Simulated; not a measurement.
## CaO (Fm-3m): Pb_Ca, q = 0

Wanted: the geometry of Pb_Ca at charge 0 in CaO (Fm-3m), and the states that it brings. We take a cell of 54 host atoms with 1 Ca taken out and 1 Pb put in.

Main program and level: unnamed code; plane-wave PAW DFT, r2SCAN; relaxation and single points of a defect supercell.

## Step 1: The structure

The cell holds 54 atoms: 26 Ca, 27 O and 1 Pb. Cell: a = 10.173 Å, b = 10.173 Å, c = 10.173 Å, α = 60.0°, β = 60.0°, γ = 60.0°. It derives from CaO (space group Fm-3m). Nearest the centre at fractional (0.667, 0.667, 0.333): Pb51 at 0.00 Å, O28 at 2.40 Å, O44 at 2.40 Å, O32 at 2.40 Å, O34 at 2.40 Å, O46 at 2.40 Å, O50 at 2.40 Å, Ca21 at 3.39 Å.

Known beforehand: the electronic dielectric constant, 3.85, and the static one, 16.67, computed on the host (DFPT, PBEsol, on the r2SCAN cell), and a cell off the functional's own equilibrium shifts the ionic part.

The cell's shortest repeat is 10.2 Å.

## Step 2: Relaxation, r2SCAN

Random displacements of about 0.05 Å break the site symmetry at the start, so that the relaxation can reach a distorted minimum if there is one. Forces are taken at one point at (¼, ¼, ¼).

File q0.relax/input.yaml:

```yaml
crystal:
  lattice:
    - [0.0, 7.19307716, 7.19307716]
    - [7.19307716, 0.0, 7.19307716]
    - [7.19307716, 7.19307716, 0.0]
  atoms:
    - { symbol: Ca, position: [0.0, 0.0, 0.0] }
    - { symbol: O, position: [0.16666667, 0.16666667, 0.16666667] }
    - { symbol: Ca, position: [0.0, 0.0, 0.33333333] }
    - { symbol: O, position: [0.16666667, 0.16666667, 0.5] }
    - { symbol: Ca, position: [0.0, 0.0, 0.66666667] }
    - { symbol: O, position: [0.16666667, 0.16666667, 0.83333333] }
    - { symbol: Ca, position: [0.0, 0.33333333, 0.0] }
    - { symbol: O, position: [0.16666667, 0.5, 0.16666667] }
    - { symbol: Ca, position: [0.0, 0.33333333, 0.33333333] }
    - { symbol: O, position: [0.16666667, 0.5, 0.5] }
    - { symbol: Ca, position: [0.0, 0.33333333, 0.66666667] }
    - { symbol: O, position: [0.16666667, 0.5, 0.83333333] }
    - { symbol: Ca, position: [0.0, 0.66666667, 0.0] }
    - { symbol: O, position: [0.16666667, 0.83333333, 0.16666667] }
    - { symbol: Ca, position: [0.0, 0.66666667, 0.33333333] }
    - { symbol: O, position: [0.16666667, 0.83333333, 0.5] }
    - { symbol: Ca, position: [0.0, 0.66666667, 0.66666667] }
    - { symbol: O, position: [0.16666667, 0.83333333, 0.83333333] }
    - { symbol: Ca, position: [0.33333333, 0.0, 0.0] }
    - { symbol: O, position: [0.5, 0.16666667, 0.16666667] }
    - { symbol: Ca, position: [0.33333333, 0.0, 0.33333333] }
    - { symbol: O, position: [0.5, 0.16666667, 0.5] }
    - { symbol: Ca, position: [0.33333333, 0.0, 0.66666667] }
    - { symbol: O, position: [0.5, 0.16666667, 0.83333333] }
    - { symbol: Ca, position: [0.33333333, 0.33333333, 0.0] }
    - { symbol: O, position: [0.5, 0.5, 0.16666667] }
    - { symbol: Ca, position: [0.33333333, 0.33333333, 0.33333333] }
    - { symbol: O, position: [0.5, 0.5, 0.5] }
    - { symbol: Ca, position: [0.33333333, 0.33333333, 0.66666667] }
    - { symbol: O, position: [0.5, 0.5, 0.83333333] }
    - { symbol: Ca, position: [0.33333333, 0.66666667, 0.0] }
    - { symbol: O, position: [0.5, 0.83333333, 0.16666667] }
    - { symbol: Ca, position: [0.33333333, 0.66666667, 0.33333333] }
    - { symbol: O, position: [0.5, 0.83333333, 0.5] }
    - { symbol: Ca, position: [0.33333333, 0.66666667, 0.66666667] }
    - { symbol: O, position: [0.5, 0.83333333, 0.83333333] }
    - { symbol: Ca, position: [0.66666667, 0.0, 0.0] }
    - { symbol: O, position: [0.83333333, 0.16666667, 0.16666667] }
    - { symbol: Ca, position: [0.66666667, 0.0, 0.33333333] }
    - { symbol: O, position: [0.83333333, 0.16666667, 0.5] }
    - { symbol: Ca, position: [0.66666667, 0.0, 0.66666667] }
    - { symbol: O, position: [0.83333333, 0.16666667, 0.83333333] }
    - { symbol: Ca, position: [0.66666667, 0.33333333, 0.0] }
    - { symbol: O, position: [0.83333333, 0.5, 0.16666667] }
    - { symbol: Ca, position: [0.66666667, 0.33333333, 0.33333333] }
    - { symbol: O, position: [0.83333333, 0.5, 0.5] }
    - { symbol: Ca, position: [0.66666667, 0.33333333, 0.66666667] }
    - { symbol: O, position: [0.83333333, 0.5, 0.83333333] }
    - { symbol: Ca, position: [0.66666667, 0.66666667, 0.0] }
    - { symbol: O, position: [0.83333333, 0.83333333, 0.16666667] }
    - { symbol: Pb, position: [0.66666667, 0.66666667, 0.33333333] }
    - { symbol: O, position: [0.83333333, 0.83333333, 0.5] }
    - { symbol: Ca, position: [0.66666667, 0.66666667, 0.66666667] }
    - { symbol: O, position: [0.83333333, 0.83333333, 0.83333333] }
  host:
    repeats: [3, 3, 3]
    atoms:
      - { symbol: Ca, position: [0.0, 0.0, 0.0] }
      - { symbol: O, position: [0.5, 0.5, 0.5] }
basis:
  ecutwfc: 500
  xc_grid: 2
hamiltonian:
  xc: r2scan
  pseudopotentials: { kind: paw, paw: { folder: soft_1 } }
kpoints:
  mp_grid: { grid: [1, 1, 1], shift: [0.25, 0.25, 0.25] }
scf:
  occupations: { method: fixed }
  max_iter: 60
output:
  forces: true
  charged_corrections:
    epsilon: 3.85
    static_epsilon: 16.67
    defect_position: [0.666667, 0.666667, 0.333333]
relax:
  f_tol: 0.02
  max_steps: 80
  random_displacement: { amplitude: 0.05, seed: 5405 }
checkpoint:
  write: "../q0.relax.run"
  compress: false
  write_wavefunctions: true
  write_every: 100000
```

On the command line:

```
dft run input.yaml --threads 4 --pin off --max-ram 7536MiB --backend cpu --events-out ev --progress --plain --runs-dir out
```

Numbers of over 12 decimals in the logs are rounded to 6 here.

The log of the run:

```text
[... repeated set-up lines and file paths are left out, and long positions are rounded to six places ...]
Engine: dft, aarch64-unknown-linux-gnu
Pseudopotentials: kind: paw
Pseudopotential: Ca, paw, valence charge 10, recommended cutoff 500 eV (meta_gga), soft_1/Ca.paw
Pseudopotential: O, paw, valence charge 6, recommended cutoff 500 eV (meta_gga), soft_1/O.paw
Pseudopotential: Pb, paw, valence charge 14, recommended cutoff 500 eV (meta_gga), soft_1/Pb.paw
Functional definition: r2SCAN
  parameter k0 = 0.174
  parameter k1 = 0.065
  parameter a1 = 4.9479
  exchange = r2scan_x(k0 = k0, k1 = k1, a1 = a1)
  correlation = r2scan_c
Crystal: 54 atoms, lattice volume = 744.345 Å³
Basis set: ecut = 500 eV, 18883 PW (Γ), exchange–correlation on 150×150×150 points (8 copies of the dense FFT grid, shifted against one another)
Bands: 272, of which v1, the nominal top of the filled ones, is band 218 counted from 1 (217 counted from 0)
Symmetry: 1 space group operations
k-points: 1
Non-local potential: Ca, projectors of the file, l = 0: 3, l = 1: 2, l = 2: 2
Non-local potential: O, projectors of the file, l = 0: 2, l = 1: 2, l = 2: 1
Non-local potential: Pb, projectors of the file, l = 0: 2, l = 1: 2, l = 2: 2, l = 3: 1
PAW form: soft (Blöchl's): semilocal exchange-correlation on the pseudo side does not see the compensation charge
PAW frozen core: Ca, regenerated for the run's functional (the file was generated under x = pbe(κ = 0.804, μ = 0.219515), c = pbe(β = 0.066725))
PAW frozen core: O, regenerated for the run's functional (the file was generated under x = pbe(κ = 0.804, μ = 0.219515), c = pbe(β = 0.066725))
PAW frozen core: Pb, regenerated for the run's functional (the file was generated under x = pbe(κ = 0.804, μ = 0.219515), c = pbe(β = 0.066725))
PAW one-centre angular grid: Ca, 302 points (default); XC on 160 Gauss nodes
PAW one-centre angular grid: O, 302 points (default); XC on 160 Gauss nodes
PAW one-centre angular grid: Pb, 590 points (default); XC on 160 Gauss nodes
Initial density: superposition of atomic densities (chi_scale 0.1, normalization cell, long waves kept (reshape's long-wave potential 0.13 eV rms))
Initial wavefunctions: pseudopotential atomic-orbital guess
Functional: x = r2scan, c = r2scan; τ floored in thin density (d = 2e-4 eV/Å³)
SCF iter   1: F=—  HF=-74745.148765 eV  |F-HF|=—  |Δ(HF+E_count)|=         —  Δρ=9.23e-2  dr2=8.89e1  dr2_τ=1.51e0  ethr=3.10e-3  ⟨swp⟩=8.0  Hψ=853  notcnv=0  defer=54
preconditioner: auto → Resta (q_TF=auto, 2.496 Å⁻¹)  ε∞=3.2  [insulator: Δε(μ)=0.057 eV  Ē_g=18.056 eV  n_scr=180 (ndim 8)  ℏωp=26.7 eV  f_vac=0.000  ε∞_Penn≈3.2]
SCF iter   2: F=—  HF=-74735.982480 eV  |F-HF|=—  |Δ(HF+E_count)|=    9.17e0  Δρ=4.46e-2  dr2=1.54e1  dr2_τ=2.34e0  ethr=3.10e-3  ⟨swp⟩=8.0  Hψ=919  notcnv=0  defer=52
SCF iter   3: F=—  HF=-74734.582423 eV  |F-HF|=—  |Δ(HF+E_count)|=    1.40e0  Δρ=1.88e-2  dr2=2.71e0  dr2_τ=2.15e-1  ethr=3.10e-3  ⟨swp⟩=2.0  Hψ=412  notcnv=0  defer=50
SCF iter   4: F=—  HF=-74735.478274 eV  |F-HF|=—  |Δ(HF+E_count)|=   8.96e-1  Δρ=6.35e-3  dr2=3.20e-1  dr2_τ=2.00e-2  ethr=6.21e-4  ⟨swp⟩=3.0  Hψ=515  notcnv=0  defer=52
SCF iter   5: F=—  HF=-74735.548666 eV  |F-HF|=—  |Δ(HF+E_count)|=   7.04e-2  Δρ=1.80e-3  dr2=1.91e-2  dr2_τ=2.08e-3  ethr=7.35e-5  ⟨swp⟩=3.0  Hψ=324  notcnv=0  defer=54
SCF iter   6: F=—  HF=-74735.552378 eV  |F-HF|=—  |Δ(HF+E_count)|=   3.71e-3  Δρ=5.41e-4  dr2=1.71e-3  dr2_τ=1.95e-4  ethr=4.39e-6  ⟨swp⟩=2.0  Hψ=401  notcnv=0  defer=51
SCF iter   7: F=—  HF=-74735.554302 eV  |F-HF|=—  |Δ(HF+E_count)|=   1.92e-3  Δρ=4.33e-4  dr2=1.14e-3  dr2_τ=1.31e-4  ethr=3.92e-7  ⟨swp⟩=3.0  Hψ=388  notcnv=0  defer=52
SCF iter   8: F=—  HF=-74735.554098 eV  |F-HF|=—  |Δ(HF+E_count)|=   2.03e-4  Δρ=5.78e-5  dr2=1.77e-5  dr2_τ=2.09e-6  ethr=2.62e-7  ⟨swp⟩=3.0  Hψ=341  notcnv=0  defer=52
SCF iter   9: F=-74735.554104 eV  HF=-74735.554109 eV  |F-HF|=4.13e-6  |Δ(HF+E_count)|=   1.04e-5  Δρ=3.07e-5  dr2=5.83e-6  dr2_τ=6.18e-7  ethr=2.29e-9  ⟨swp⟩=6.0  Hψ=802  notcnv=0
SCF 1 converged in 9 iterations: F = -74735.554104 eV  dr2 = 5.83e-6
  greatest PAW one-centre occupation: 0.995 electrons in one spin orbital (limit 2), on the Ca atom at site 6 (counted from 0), in its partial waves of l = 0
relax step   1: F+E_penalty+E_count = -74735.55410448 eV  Δ(F+E_penalty+E_count) = +0.000e0 eV  max|allowed force component| = 1.988e0 eV/Å  Δτ_max = 0.0000 Å  (9 SCF iters, dr2 threshold 1.00e-5 eV, accepted)
[... the SCF cycles and remarks between the steps are left out from here to the last step ...]
relax step   2: F+E_penalty+E_count = -74736.56951822 eV  Δ(F+E_penalty+E_count) = -1.015e0 eV  max|allowed force component| = 7.496e-1 eV/Å  Δτ_max = 0.1949 Å  (7 SCF iters, dr2 threshold 1.00e-4 eV, accepted)
relax step   3: F+E_penalty+E_count = -74736.82947858 eV  Δ(F+E_penalty+E_count) = -2.600e-1 eV  max|allowed force component| = 3.022e-2 eV/Å  Δτ_max = 0.0519 Å  (6 SCF iters, dr2 threshold 3.51e-5 eV, accepted)
relax step   4: F+E_penalty+E_count = -74736.82948528 eV  Δ(F+E_penalty+E_count) = -6.703e-6 eV  max|allowed force component| = 2.951e-2 eV/Å  Δτ_max = 0.0000 Å  (4 SCF iters, accepted)
relax step   5: F+E_penalty+E_count = -74736.82805597 eV  Δ(F+E_penalty+E_count) = +1.429e-3 eV  max|allowed force component| = 4.641e-2 eV/Å  Δτ_max = 0.0129 Å  (7 SCF iters, rejected (line search))
SCF iter   1: F=—  HF=-74736.826543 eV  |F-HF|=—  |Δ(HF+E_count)|=         —  Δρ=5.26e-4  dr2=1.52e-3  dr2_τ=2.08e-2  ethr=3.08e-6  ⟨swp⟩=5.0  Hψ=578  notcnv=0  defer=51
SCF iter   2: F=—  HF=-74736.828631 eV  |F-HF|=—  |Δ(HF+E_count)|=   2.09e-3  Δρ=2.24e-4  dr2=2.54e-4  dr2_τ=4.06e-5  ethr=3.48e-7  ⟨swp⟩=2.0  Hψ=512  notcnv=0  defer=51
SCF iter   3: F=—  HF=-74736.828611 eV  |F-HF|=—  |Δ(HF+E_count)|=   1.95e-5  Δρ=9.63e-5  dr2=5.19e-5  dr2_τ=9.46e-6  ethr=5.82e-8  ⟨swp⟩=2.0  Hψ=419  notcnv=0  defer=51
SCF iter   4: F=—  HF=-74736.830039 eV  |F-HF|=—  |Δ(HF+E_count)|=   1.43e-3  Δρ=2.98e-5  dr2=4.13e-6  dr2_τ=6.67e-7  ethr=1.19e-8  ⟨swp⟩=2.0  Hψ=341  notcnv=0  defer=45
SCF iter   5: F=—  HF=-74736.830042 eV  |F-HF|=—  |Δ(HF+E_count)|=   2.87e-6  Δρ=7.90e-6  dr2=4.95e-7  dr2_τ=7.75e-8  ethr=9.47e-10  ⟨swp⟩=2.0  Hψ=429  notcnv=0  defer=45
SCF iter   6: F=-74736.830041 eV  HF=-74736.830042 eV  |F-HF|=2.99e-8  |Δ(HF+E_count)|=   1.22e-8  Δρ=3.95e-6  dr2=8.55e-8  dr2_τ=1.11e-8  ethr=2.29e-11  ⟨swp⟩=5.0  Hψ=826  notcnv=0
SCF 6 converged in 6 iterations: F = -74736.830041 eV  dr2 = 8.55e-8
relax step   6: F+E_penalty+E_count = -74736.83004149 eV  Δ(F+E_penalty+E_count) = -5.562e-4 eV  max|allowed force component| = 8.470e-3 eV/Å  Δτ_max = 0.0042 Å  (6 SCF iters, accepted)
NSCF: frozen V_eff on 1 k-points
the band table was solved once a step of the walk had ended and its energy, with any forces and stress, was formed, with the checks that follow a solve (1240 applications of the Hamiltonian). They found nothing against the state; [...]
iter 1 solved again at ethr=1.96e-11 eV; its pass at ethr=3.10e-3 eV (dr2=8.54e-8 eV) is discarded
SCF iter   1: F=—  HF=-74736.830042 eV  |F-HF|=—  |Δ(HF+E_count)|=         —  Δρ=3.95e-6  dr2=8.54e-8  dr2_τ=1.11e-8  ethr=1.96e-11  ⟨swp⟩=1.0  Hψ=755  notcnv=0
SCF iter   2: F=-74736.830042 eV  HF=-74736.830042 eV  |F-HF|=1.06e-9  |Δ(HF+E_count)|=   3.09e-9  Δρ=1.85e-6  dr2=1.77e-8  dr2_τ=3.36e-9  ethr=1.96e-11  ⟨swp⟩=4.0  Hψ=690  notcnv=0
SCF 7 converged in 2 iterations: F = -74736.830042 eV  dr2 = 1.77e-8
NSCF: frozen V_eff on 1 k-points
the band table was solved once a step of the walk had ended and its energy, with any forces and stress, was formed, with the checks that follow a solve (898 applications of the Hamiltonian). They found nothing against the state; [...]
SCF converged after 2 iterations
Free energy (F): -74736.830042 eV
Harris-Foulkes:  -74736.830042 eV  (|F-HF|=1.06e-9)
Internal energy: -74736.830042 eV  (E = F + TS)
E sigma→0 (E₀):  -74736.830042 eV
Fermi energy:    8.718006 eV
--- Per-component energies (eV) ---
  E_band       = -2900.997778
  E_kinetic    = 11565.463027
  E_local      = -24131.674872  (includes V_loc(G=0)·N_el)
  E_nonlocal   = 4032.169600
  E_hartree    = 8062.698949
  E_xc         = -5474.611982
  E_vxc        = -7671.542934  (∫ρ·V_xc dr)
  E_paw        = -37512.145755  (= ΣΔE_a)
  E_vpaw       = -3293.337994  (= ΣTr[D̂ρ^β])
  E_aug_tail   = 0.007261  (compensation charges beyond the density's cutoff)
  E_vtau       = 472.520315  (kinetic-family band-sum trace: ∫τ·v_τ [+ j·A + Jᵃ·Aᵃ] dr)
  E_ewald      = -31273.101857
  E_core_change = -5.634412  (= ΣΔE_core)
  E_smearing   = -0.000000  (= −TS)
  E_closure    = -0.000000  (closes the sum)
  Σ components = -74736.830042   (vs F -74736.830042, Δ=0.00e0)
--- Forces (eV/Å), atoms counted from 1 ---
  atom   1  Ca    -0.00036476    -0.00336344     0.00201567
  atom   2  O     -0.00099120    -0.00097865     0.00140355
  [... 25 atoms left out ...]
  atom  28  O     -0.00328245    -0.00386282     0.00257847
  [... 3 atoms left out ...]
  atom  32  O     -0.00275665    -0.00360058    -0.00276056
  atom  33  Ca     0.00115536    -0.00429273     0.00011692
  atom  34  O      0.00685788     0.00503401     0.00057882
  atom  35  Ca     0.00188761    -0.00255128     0.00133124
  [... 8 atoms left out ...]
  atom  44  O      0.00660462    -0.00235865    -0.00260404
  atom  45  Ca    -0.00468121     0.00048047     0.00242355
  atom  46  O      0.00128926    -0.00300054     0.00283941
  [... 3 atoms left out ...]
  atom  50  O     -0.00089733     0.00212826     0.00150104
  atom  51  Pb    -0.00945818    -0.00229369    -0.00009351
  [... 3 atoms left out ...]
  max |Σ_I F_I| component: 8.54e-2 eV/Å
--- Band table (eV) ---
  k-point 0: bands = ["-31.3999", "-31.3639", "-31.3503", "-31.3497", [... 264 left out ...] "16.0807", "16.0896", "16.1111", "16.1117"]
--- Relaxed structure (6 steps of the walk, 5 accepted, 0 SCFs on fresh bases) ---
  F+E_penalty+E_count = -74736.83004149 eV   max|allowed force component| = 8.470e-3 eV/Å
  atoms:
    - { symbol: Ca, position: [0.001612, 0.001150, -0.002237] }
    - { symbol: O, position: [0.167024, 0.166589, 0.166142] }
    [... 25 atoms left out ...]
    - { symbol: O, position: [0.492305, 0.491921, 0.507337] }
    [... 3 atoms left out ...]
    - { symbol: O, position: [0.492452, 0.841537, 0.157667] }
    - { symbol: Ca, position: [0.332396, 0.666639, 0.332362] }
    - { symbol: O, position: [0.492196, 0.841253, 0.506762] }
    - { symbol: Ca, position: [0.332205, 0.666568, 0.667104] }
    [... 8 atoms left out ...]
    - { symbol: O, position: [0.842058, 0.491930, 0.157540] }
    - { symbol: Ca, position: [0.667056, 0.331996, 0.332401] }
    - { symbol: O, position: [0.841685, 0.491705, 0.507021] }
    [... 3 atoms left out ...]
    - { symbol: O, position: [0.841570, 0.841301, 0.157450] }
    - { symbol: Pb, position: [0.666980, 0.666748, 0.332447] }
    [... 3 atoms left out ...]
```

The job ended after 1.8 min (4 threads of Arm Neoverse V1, shared host; peak memory 1.9 GiB; 6.7 min of CPU time).

The steps of the relaxation:

```tsv
step	energy less that of the first step (eV)	largest force component (eV/Å)
1	0.0000	1.9882
2	-1.0154	0.7496
3	-1.2754	0.0302
4	-1.2754	0.0295
5	-1.2740	0.0464
6	-1.2759	0.0085
```

Relaxation step 5 was tried and not accepted.

The atoms that moved most (Å, from the sites as typed, ahead of the random displacement, the mean shift of all atoms taken out):

```tsv
atom	dx	dy	dz	length
O44	-0.116	0.002	0.002	0.116
O28	0.002	0.002	-0.116	0.116
O46	-0.002	0.115	-0.002	0.115
O50	-0.001	-0.002	0.114	0.114
O32	0.002	-0.114	0.002	0.114
O34	0.113	-0.003	-0.002	0.113
Ca29	0.000	0.000	-0.018	0.018
Ca19	-0.001	-0.018	-0.001	0.018
```

The largest force component ends at 0.0085 eV/Å, within the tolerance of 0.02 eV/Å. The energy fell by 1.28 eV, counted from the randomly displaced start.

Neighbours of Pb51 at the end:

```tsv
atom	distance (Å)
O34	2.509
O50	2.511
O46	2.512
O32	2.513
O28	2.514
O44	2.516
Ca53	3.403
Ca39	3.403
Ca15	3.404
Ca33	3.405
Ca21	3.405
Ca35	3.405
Ca49	3.405
Ca45	3.405
Ca47	3.406
Ca9	3.406
```

(Continued in part 2 of 2.)

[Logs are printed without paths, hosts, clocks, repeated set-up lines and the standing remarks that a program may print on its own settings, such as how far it seeks lower states.]

[Hosts, paths, dates, database ids (printed as entryN), source tags and the programs' standing remarks are cut or masked in the printed files.]

[A defect's name tells the site on which it was built; relaxed atoms can leave that site.]

[For some hosts the program warned that the k-mesh of the response run may be too coarse for force constants and the static dielectric constant; such warnings are not shown here.]
